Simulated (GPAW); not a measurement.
## How NaH absorbs and reflects light

Wanted: where NaH starts to absorb, how strongly, and its refractive index.

Main program and level: GPAW 26.7.0; DFT, PBE, plane-wave PAW (GPAW data sets), scalar-relativistic, RPA, optical limit.

### 1. The structure

Symmetry: Fm-3m, No. 225, cubic system. Conventional cell: a = 4.880 Å, b = 4.880 Å, c = 4.880 Å, α = 90.00°, β = 90.00°, γ = 90.00°. Nearest to Na lie 6 H at 2.44 Å. Nearest to H lie 6 Na at 2.44 Å. Farther neighbours are not listed.

### 2. Ground state

First the ground state: is it a metal or has it a gap?

This step: DFT, PBE, plane-wave PAW (GPAW data sets), scalar-relativistic, ground state (GPAW 26.7.0).

Input file gs.py:

```python
from ase import Atoms
from ase.dft.bandgap import bandgap
from gpaw import GPAW, PW, FermiDirac

atoms = Atoms(['Na', 'H'],
              cell=[[0.000000000000, 2.440000000000, 2.440000000000],
                    [2.440000000000, 0.000000000000, 2.440000000000],
                    [2.440000000000, 2.440000000000, 0.000000000000]],
              scaled_positions=[[0.000000000000, 0.000000000000, 0.000000000000],
                                [0.500000000000, 0.500000000000, 0.500000000000]],
              pbc=[True, True, True])
atoms.calc = GPAW(mode=PW(500), xc='PBE', kpts={'size': (8, 8, 8), 'gamma': True},
                  occupations=FermiDirac(0.05), maxiter=150, txt='gs.txt')
print('energy (eV)', atoms.get_potential_energy())
print('Fermi level (eV)', atoms.calc.get_fermi_level())
print('valence electrons', atoms.calc.get_number_of_electrons())
print('gap (eV)', bandgap(atoms.calc, output=None)[0])
print('direct gap (eV)', bandgap(atoms.calc, direct=True, output=None)[0])
atoms.calc.write('gs.gpw')
```

Command:

```
$ OMP_NUM_THREADS=1 python gs.py
```

Numbers of over 12 decimals in the logs are rounded to 6 here.

Output:

```text
__  _  _
 | _ |_)|_||  |
 |__||  | ||/\| - 26.7.0

Versions:
  Python: 3.12.14
  ASE:    3.29.0
  Numpy:  2.5.5
  Scipy:  1.18.1
  Libxc:  7.0.0

Input parameters:
  mode=PW(ecut=500.0),
  kpts=MonkhorstPack(size=(8, 8, 8), gamma=True),
  maxiter=150,
  occupations=Occupations(name='fermi-dirac', width=0.05, fixmagmom=False),
  xc=XC(name='PBE')

Diagonalizing LCAO Hamiltonian
Converting LCAO to pw mode

               H

       Na

Atoms  # Å, Bohr magnetons
|   | symbol |        x |        y |        z |    initial magnetic moments |
| 0 |     Na | 0.000000 | 0.000000 | 0.000000 | ( 0.0000,  0.0000,  0.0000) |
| 1 |      H | 2.440000 | 2.440000 | 2.440000 | ( 0.0000,  0.0000,  0.0000) |

Unit cell  # Å
| periodic |        x |        y |        z |  lengths |    angles |
|      yes | 0.000000 | 2.440000 | 2.440000 | 3.450681 | 60.000000 |
|      yes | 2.440000 | 0.000000 | 2.440000 | 3.450681 | 60.000000 |
|      yes | 2.440000 | 2.440000 | 0.000000 | 3.450681 | 60.000000 |

Number of symmetries: 48
Symmetry operations  # r_c * U_cc + t_c -> r_c
|    | kind |            matrix            |
|  0 |  σ   |  1, 0, 0,  1, 0,-1,  1,-1, 0 |
|  1 |  C2  |  1, 0, 0,  1,-1, 0,  1, 0,-1 |
|  2 |  E   |  1, 0, 0,  0, 1, 0,  0, 0, 1 |
|  3 |  σ   |  1, 0, 0,  0, 0, 1,  0, 1, 0 |
|  4 |  C4  |  1, 0,-1,  1, 0, 0,  1,-1, 0 |
|  5 |  S6  |  1, 0,-1,  1,-1, 0,  1, 0, 0 |
|  6 |  σ   |  1, 0,-1,  0, 1,-1,  0, 0,-1 |
|  7 |  C3  |  1, 0,-1,  0, 0,-1,  0, 1,-1 |
|  8 |  S6  |  1,-1, 0,  1, 0, 0,  1, 0,-1 |
|  9 |  C4  |  1,-1, 0,  1, 0,-1,  1, 0, 0 |
| 10 |  C3  |  1,-1, 0,  0,-1, 1,  0,-1, 0 |
| 11 |  σ   |  1,-1, 0,  0,-1, 0,  0,-1, 1 |
| 12 |  σ   |  0, 1, 0,  1, 0, 0,  0, 0, 1 |
| 13 |  C4  |  0, 1, 0,  0, 1,-1, -1, 1, 0 |
| 14 |  C3  |  0, 1, 0,  0, 0, 1,  1, 0, 0 |
| 15 |  S6  |  0, 1, 0, -1, 1, 0,  0, 1,-1 |
| 16 |  C2  |  0, 1,-1,  1, 0,-1,  0, 0,-1 |
| 17 |  σ   |  0, 1,-1,  0, 1, 0, -1, 1, 0 |
| 18 |  S4  |  0, 1,-1,  0, 0,-1,  1, 0,-1 |
| 19 |  C4  |  0, 1,-1, -1, 1, 0,  0, 1, 0 |
| 20 |  C3  |  0, 0, 1,  1, 0, 0,  0, 1, 0 |
| 21 |  σ   |  0, 0, 1,  0, 1, 0,  1, 0, 0 |
| 22 |  S6  |  0, 0, 1,  0,-1, 1, -1, 0, 1 |
| 23 |  C4  |  0, 0, 1, -1, 0, 1,  0,-1, 1 |
| 24 |  S4  |  0, 0,-1,  1, 0,-1,  0, 1,-1 |
| 25 |  C3  |  0, 0,-1,  0, 1,-1,  1, 0,-1 |
| 26 |  C2  |  0, 0,-1,  0,-1, 0, -1, 0, 0 |
| 27 |  S6  |  0, 0,-1, -1, 0, 0,  0,-1, 0 |
| 28 |  S4  |  0,-1, 1,  1,-1, 0,  0,-1, 0 |
| 29 |  C4  |  0,-1, 1,  0, 0, 1, -1, 0, 1 |
| 30 |  C2  |  0,-1, 1,  0,-1, 0,  1,-1, 0 |
| 31 |  σ   |  0,-1, 1, -1, 0, 1,  0, 0, 1 |
| 32 |  C3  |  0,-1, 0,  1,-1, 0,  0,-1, 1 |
| 33 |  S6  |  0,-1, 0,  0, 0,-1, -1, 0, 0 |
| 34 |  S4  |  0,-1, 0,  0,-1, 1,  1,-1, 0 |
| 35 |  C2  |  0,-1, 0, -1, 0, 0,  0, 0,-1 |
| 36 |  C2  | -1, 1, 0,  0, 1, 0,  0, 1,-1 |
| 37 |  S6  | -1, 1, 0,  0, 1,-1,  0, 1, 0 |
| 38 |  S4  | -1, 1, 0, -1, 0, 1, -1, 0, 0 |
| 39 |  C3  | -1, 1, 0, -1, 0, 0, -1, 0, 1 |
| 40 |  S6  | -1, 0, 1,  0, 0, 1,  0,-1, 1 |
| 41 |  C2  | -1, 0, 1,  0,-1, 1,  0, 0, 1 |
| 42 |  C3  | -1, 0, 1, -1, 1, 0, -1, 0, 0 |
| 43 |  S4  | -1, 0, 1, -1, 0, 0, -1, 1, 0 |
| 44 |  C2  | -1, 0, 0,  0, 0,-1,  0,-1, 0 |
| 45 |  i   | -1, 0, 0,  0,-1, 0,  0, 0,-1 |
| 46 |  σ   | -1, 0, 0, -1, 1, 0, -1, 0, 1 |
| 47 |  C2  | -1, 0, 0, -1, 0, 1, -1, 1, 0 |

BZ-sampling:
  Number of BZ points: 512
  Number of IBZ points: 29

  Monkhorst-Pack size: [8, 8, 8]
  Monkhorst-Pack shift: [0.0625, 0.0625, 0.0625]

K-points  # in reciprocal-cell coordinates
|     |                                coordinates |     weight |
|   0 | (  0.00000000,   0.00000000,   0.00000000) | 0.00195312 |
|   1 | (  0.12500000,   0.12500000,   0.00000000) | 0.01171875 |
|   2 | (  0.12500000,   0.12500000,   0.12500000) | 0.01562500 |
|   3 | (  0.25000000,   0.12500000,   0.12500000) | 0.02343750 |
|   4 | (  0.25000000,   0.25000000,   0.00000000) | 0.01171875 |
|   5 | (  0.25000000,   0.25000000,   0.12500000) | 0.04687500 |
|   6 | (  0.25000000,   0.25000000,   0.25000000) | 0.01562500 |
|   7 | (  0.37500000,   0.25000000,  -0.37500000) | 0.04687500 |
|   8 | (  0.37500000,   0.25000000,   0.12500000) | 0.04687500 |
|   9 | (  0.37500000,   0.25000000,   0.25000000) | 0.04687500 |
| ... |                                            |            |
|  28 | (  0.50000000,   0.50000000,   0.50000000) | 0.00781250 |

Plane wave coefficients: 754
Cutoff: 500.0 eV

Spin-components: 1 (collinear spins)
Bands:           8
Projectors:      8
Spin-degeneracy: 2
Datatype:        complex128

Parallelization:
  kpt:    1
  domain: 1
  band:   1

Density:
  Valence electrons: 8.0
  Components: 1
  Grid points: [18 18 18]
  Charge: 0.0  # |e|

Potential:
  Grid points: [18 18 18]

species:
  Na:
    name:    Sodium
    id:
    Z:       11.0
    valence: 7
    core:    4
    charge:  0.0  # [|e|]
    compensation charges:
      type: gauss
      rc: 0.37  # [Å]
      lmax: 2
    cutoffs:
      filter: 2.17  # [Å]
      core: 2.59  # [Å]
    projectors
    | kind |    occ | energy [eV] | rcut [Å] |
    |   3s |  1.000 |      -2.744 |    1.201 |
    |   2p |  6.000 |     -28.672 |    1.217 |
    |   3p |  0.000 |      -0.743 |    1.217 |
    |    s |        |      24.468 |    1.201 |
    |    d |        |       0.000 |    1.238 |

    Using partial waves for Na as LCAO basis

  H:
    name:    Hydrogen
    id:
    Z:       1.0
    valence: 1
    core:    0
    charge:  0.0  # [|e|]
    compensation charges:
      type: gauss
      rc: 0.15  # [Å]
      lmax: 2
    cutoffs:
      filter: 0.85  # [Å]
      core: 0.53  # [Å]
    projectors
    | kind |    occ | energy [eV] | rcut [Å] |
    |   1s |  1.000 |      -6.494 |    0.476 |
    |    s |        |      20.717 |    0.476 |
    |    p |        |       0.000 |    0.476 |

    Using partial waves for H as LCAO basis

Reference energy: -4431.100660  # eV

eigensolver:
  PPCG
  Converge bands: occupied
  niter=2

density mixing:
  MSR1-Mixer
  Pratt-step length: 0.05
  Maximum mixing coefficient: 0.75
  Old densities: 10
  SVD Regularization: 0.005
  Good broyden scale: 1.0
  Trust region scale: 1.0
  Backstep threshold: 4.0
  History deletion threshold: 6.0
  Fourier metric: weight=20.0, sigma=0.015

occupation numbers:
  Fermi-Dirac:
    width: 0.0500  # eV

poisson solver:
  ecut: 4000.0  # eV

xc functional:
  name: PBE with 2 nearest neighbor stencil

convergence criteria:
- Maximum [total energy] change in last 3 cyles: 0.0005 eV / valence electron
- Maximum integral of absolute [dens]ity change: 0.0001 electrons / valence electron
- Maximum integral of absolute [eigenst]ate change: 4e-08 eV^2 / valence electron
maximum number of iterations: 150

SCF iterations
|iter     |      energy | eigst |  dens |
|iter:   1||   -5.457759 | -0.61 |       |
|iter:   2||   -5.402471 | -3.30 | -1.00 |
|iter:   3||   -5.092265 | -2.11 | -1.03 |
|iter:   4||   -5.090258 | -3.21 | -1.71 |
|iter:   5||   -5.091410c| -4.25 | -2.19 |
|iter:   6||   -5.091422c| -5.92 | -3.25 |
|iter:   7||   -5.091423c| -7.51c| -3.92 |
|iter:   8||   -5.091423c| -7.93c| -4.37c|

Converged in 8 steps
SCF loop duration: 3.237 s (0.405 s/step)
Energy contributions relative to reference atoms: (reference = -4431.100660)

Energy contributions:
  Kinetic:           5.039760
  Coulomb:          -5.098765
  Zero:             -0.035416
  External:          0.000000
  Xc:               -4.997002
  Entropy:          -0.000000
  Spinorbit:         0.000000
  ----------------------------
  Free energy:      -5.091423
  Extrapolated:     -5.091423

dipole moment: (-4.555795, -4.555795, -4.555795)  # |e|*Ang

Fermi level: -0.014
Eigenvalues  # (at kpt = [0.000, 0.000, 0.000])
| band index |      eig [eV] | occ [0-2] |
|          0 |       -23.384 |     2.000 |
|          1 |       -23.384 |     2.000 |
|          2 |       -23.384 |     2.000 |
|          3 |        -4.765 |     2.000 |
|          4 |         8.945 |     0.000 |
|          5 |        14.975 |     0.000 |
|          6 |        14.975 |     0.000 |
|          7 |        14.975 |     0.000 |

Gap: 3.718 eV
Transition (v -> c):
  (s=0, k=16, n=3, [0.50, 0.25, -0.25]) -> (s=0, k=28, n=4, [0.50, 0.50, 0.50])
Direct/indirect transitions are different
Direct gap: 4.557 eV
Transition at: (s=0, k=28, n=3, [0.50, 0.50, 0.50])

--- standard output ---
energy (eV) -5.091423
Fermi level (eV) -0.014327
valence electrons 8.0
gap (eV) 3.717909
direct gap (eV) 4.556828
```

Elapsed: 4.7 s, on 1 thread of Arm Neoverse V1, shared host; peak memory 0.12 GiB.

Numbers from this step:

| Property | Result |
| --- | --- |
| energy | -5.091 eV |
| Fermi energy | -0.01433 eV |
| gap on the k-mesh | 3.718 eV |
| direct gap on the mesh | 4.557 eV |
| electrons | 8 |

There is a gap, 3.72 eV on this mesh (points off the mesh can give less), so no carriers' term is needed.

### 3. Bands for the response

At the fixed density, many empty bands are solved on the mesh of the response, since the spectrum sums over them.

This step: DFT, PBE, plane-wave PAW (GPAW data sets), scalar-relativistic, bands at fixed density (GPAW 26.7.0).

Input file nscf.py:

```python
from ase.dft.bandgap import bandgap
from gpaw import GPAW, FermiDirac

calc = GPAW('gs.gpw').fixed_density(kpts={'size': (12, 12, 12), 'gamma': True}, nbands=34, convergence={'bands': 28},
                                    occupations=FermiDirac(0.001), txt='nscf.txt')
print('gap (eV)', bandgap(calc, output=None)[0])
print('direct gap (eV)', bandgap(calc, direct=True, output=None)[0])
print('top band over the Fermi level (eV)', min(calc.get_eigenvalues(kpt=k)[27] for k in range(len(calc.get_ibz_k_points()))) - calc.get_fermi_level())
calc.write('full.gpw', mode='all')
```

Command:

```
$ OMP_NUM_THREADS=1 python nscf.py
```

Output:

```text
Diagonalizing LCAO Hamiltonian
Converting LCAO to pw mode
convergence criteria:
- Maximum integral of absolute [eigenst]ate change: 4e-08 eV^2 / valence electron
maximum number of iterations: 150

SCF iterations
|iter     |      energy | eigst |  dens |
|iter:   1||             | +3.75 |       |
|iter:   2||             | +2.06 |       |
|iter:   3||             | -0.15 |       |
|iter:   4||             | -1.64 |       |
|iter:   5||             | -3.35 |       |
|iter:   6||             | -4.54 |       |
|iter:   7||             | -5.23 |       |
|iter:   8||             | -5.93 |       |
|iter:   9||             | -6.54 |       |
|iter:  10||             | -7.09 |       |
|iter:  11||             | -7.56c|       |
SCF steps: 11
  __  _  _
 | _ |_)|_||  |
 |__||  | ||/\| - 26.7.0

Versions:
  Python: 3.12.14
  ASE:    3.29.0
  Numpy:  2.5.5
  Scipy:  1.18.1
  Libxc:  7.0.0

Input parameters:
  mode=PW(ecut=500.0),
  convergence={'bands': 28},
  gpts=array([18, 18, 18]),
  kpts=MonkhorstPack(size=(12, 12, 12), gamma=True),
  maxiter=150,
  nbands=34,
  occupations=Occupations(name='fermi-dirac', width=0.001, fixmagmom=False),
  parallel={},
  xc=XC(name='PBE')

--- standard output ---
gap (eV) 3.717909
direct gap (eV) 4.556828
top band over the Fermi level (eV) 42.839397
```

The job ended after 39 s (1 thread; peak memory 0.17 GiB).

### 4. Dielectric function, RPA

Transitions between filled and empty bands, summed over the zone, give the optical response, so mesh, band count and broadening shape it.

The induced potential is part of this response.

This step: DFT, PBE, plane-wave PAW (GPAW data sets), scalar-relativistic, RPA, optical limit (GPAW 26.7.0).

Input file df.py:

```python
from gpaw.response.df import DielectricFunction

df = DielectricFunction('full.gpw', frequencies={'type': 'nonlinear', 'domega0': 0.03, 'omega2': 8},
                        ecut=50,
                        eta=0.15,
                        nbands=28,
                        txt='df.txt')
for direction in ['x']:
    df.get_dielectric_function(xc='RPA', direction=direction, filename=f'df_{direction}.csv')
```

Command:

```
$ OMP_NUM_THREADS=1 python df.py
```

Output:

```text
Using integrator: PointIntegrator
NonLinearFrequencyDescriptor(from 0.000 to 75.754 eV, 514 points)
Nonperiodic BCs:  [False False False]
Using integrator: PointIntegrator
NonLinearFrequencyDescriptor(from 0.000 to 75.754 eV, 514 points)
Nonperiodic BCs:  [False False False]

Calculating chi0 body with:
    Ground state adapter containing:
    Number of spins: 1
    Number of kpoints: 1728
    Number of irreducible kpoints: 72
    Number of completely occupied states: 4
    Number of partially occupied states: 4

    Linear response parametrization:
    q_c: [0.0, 0.0, 0.0]
    Number of frequency points: 514
    Planewave cutoff: 50.0
    Number of bands: 28
    Number of planewaves: 15
    Broadening (eta): 0.15

Integrating chi0 body.

Symmetries of q_c:
    Direct symmetries (Uq -> q): 48
    Indirect symmetries (TUq -> q): 0
In total 48 allowed symmetries.

72 groups of equivalent kpoints. 95.833333% reduction.

Integral kind: spectral function

Calculating chi0 optical extensions with:
    Ground state adapter containing:
    Number of spins: 1
    Number of kpoints: 1728
    Number of irreducible kpoints: 72
    Number of completely occupied states: 4
    Number of partially occupied states: 4

    Linear response parametrization:
    Number of frequency points: 514
    Planewave cutoff: 50.0
    Number of bands: 28
    Number of planewaves: 15
    Broadening (eta): 0.15
Integrating chi0 head and wings.

Symmetries of q_c:
    Direct symmetries (Uq -> q): 48
    Indirect symmetries (TUq -> q): 0
In total 48 allowed symmetries.

72 groups of equivalent kpoints. 95.833333% reduction.

Integral kind: spectral function wings
```

The job ended after 5.1 s (1 thread; peak memory 0.18 GiB).

Numbers from this step:

```
electronic dielectric constant ε∞, mean over x, y and z (by symmetry where fewer were run) : 2.819
main peak of Im epsilon, first axis                                                        : 5.560 eV
centre of weight of the strongest loss peak in the window                                  : 10.64 eV
```

Values under the direct gap are tails of Lorentzian lines. Im ε, E ∥ x against photon energy; read off at these points:

photon energy (eV), Im ε, E ∥ x and a bar:
```
     0.00       0.00 
     0.50       0.01 
     1.00       0.02 
     1.50       0.03 
     2.00       0.04 
     2.50       0.06 
     3.00       0.09 
     3.50       0.15 #
     4.00       0.31 #
     4.50       1.20 #####
     5.00       4.86 ###################
     5.50       7.60 #############################
     5.56       7.82 ##############################
     6.00       4.70 ##################
     6.50       3.25 ############
     7.00       1.76 #######
     7.50       2.22 #########
     8.00       1.07 ####
     8.50       0.88 ###
     9.00       0.98 ####
     9.50       0.73 ###
    10.00       0.54 ##
    10.50       0.67 ###
    11.00       0.50 ##
    11.50       0.48 ##
    12.00       0.51 ##
    12.50       0.27 #
    13.00       0.41 ##
    13.50       0.21 #
```

(Part 1 of 2 ends here.)

[Machine, clock and banner lines and Python warnings are left out of the logs.]

[Logs are printed without paths, hosts, clocks, repeated set-up lines and the standing remarks that a program may print on its own settings, such as how far it seeks lower states.]

[Hosts, paths, dates, database ids (printed as entryN), source tags and the programs' standing remarks are cut or masked in the printed files.]
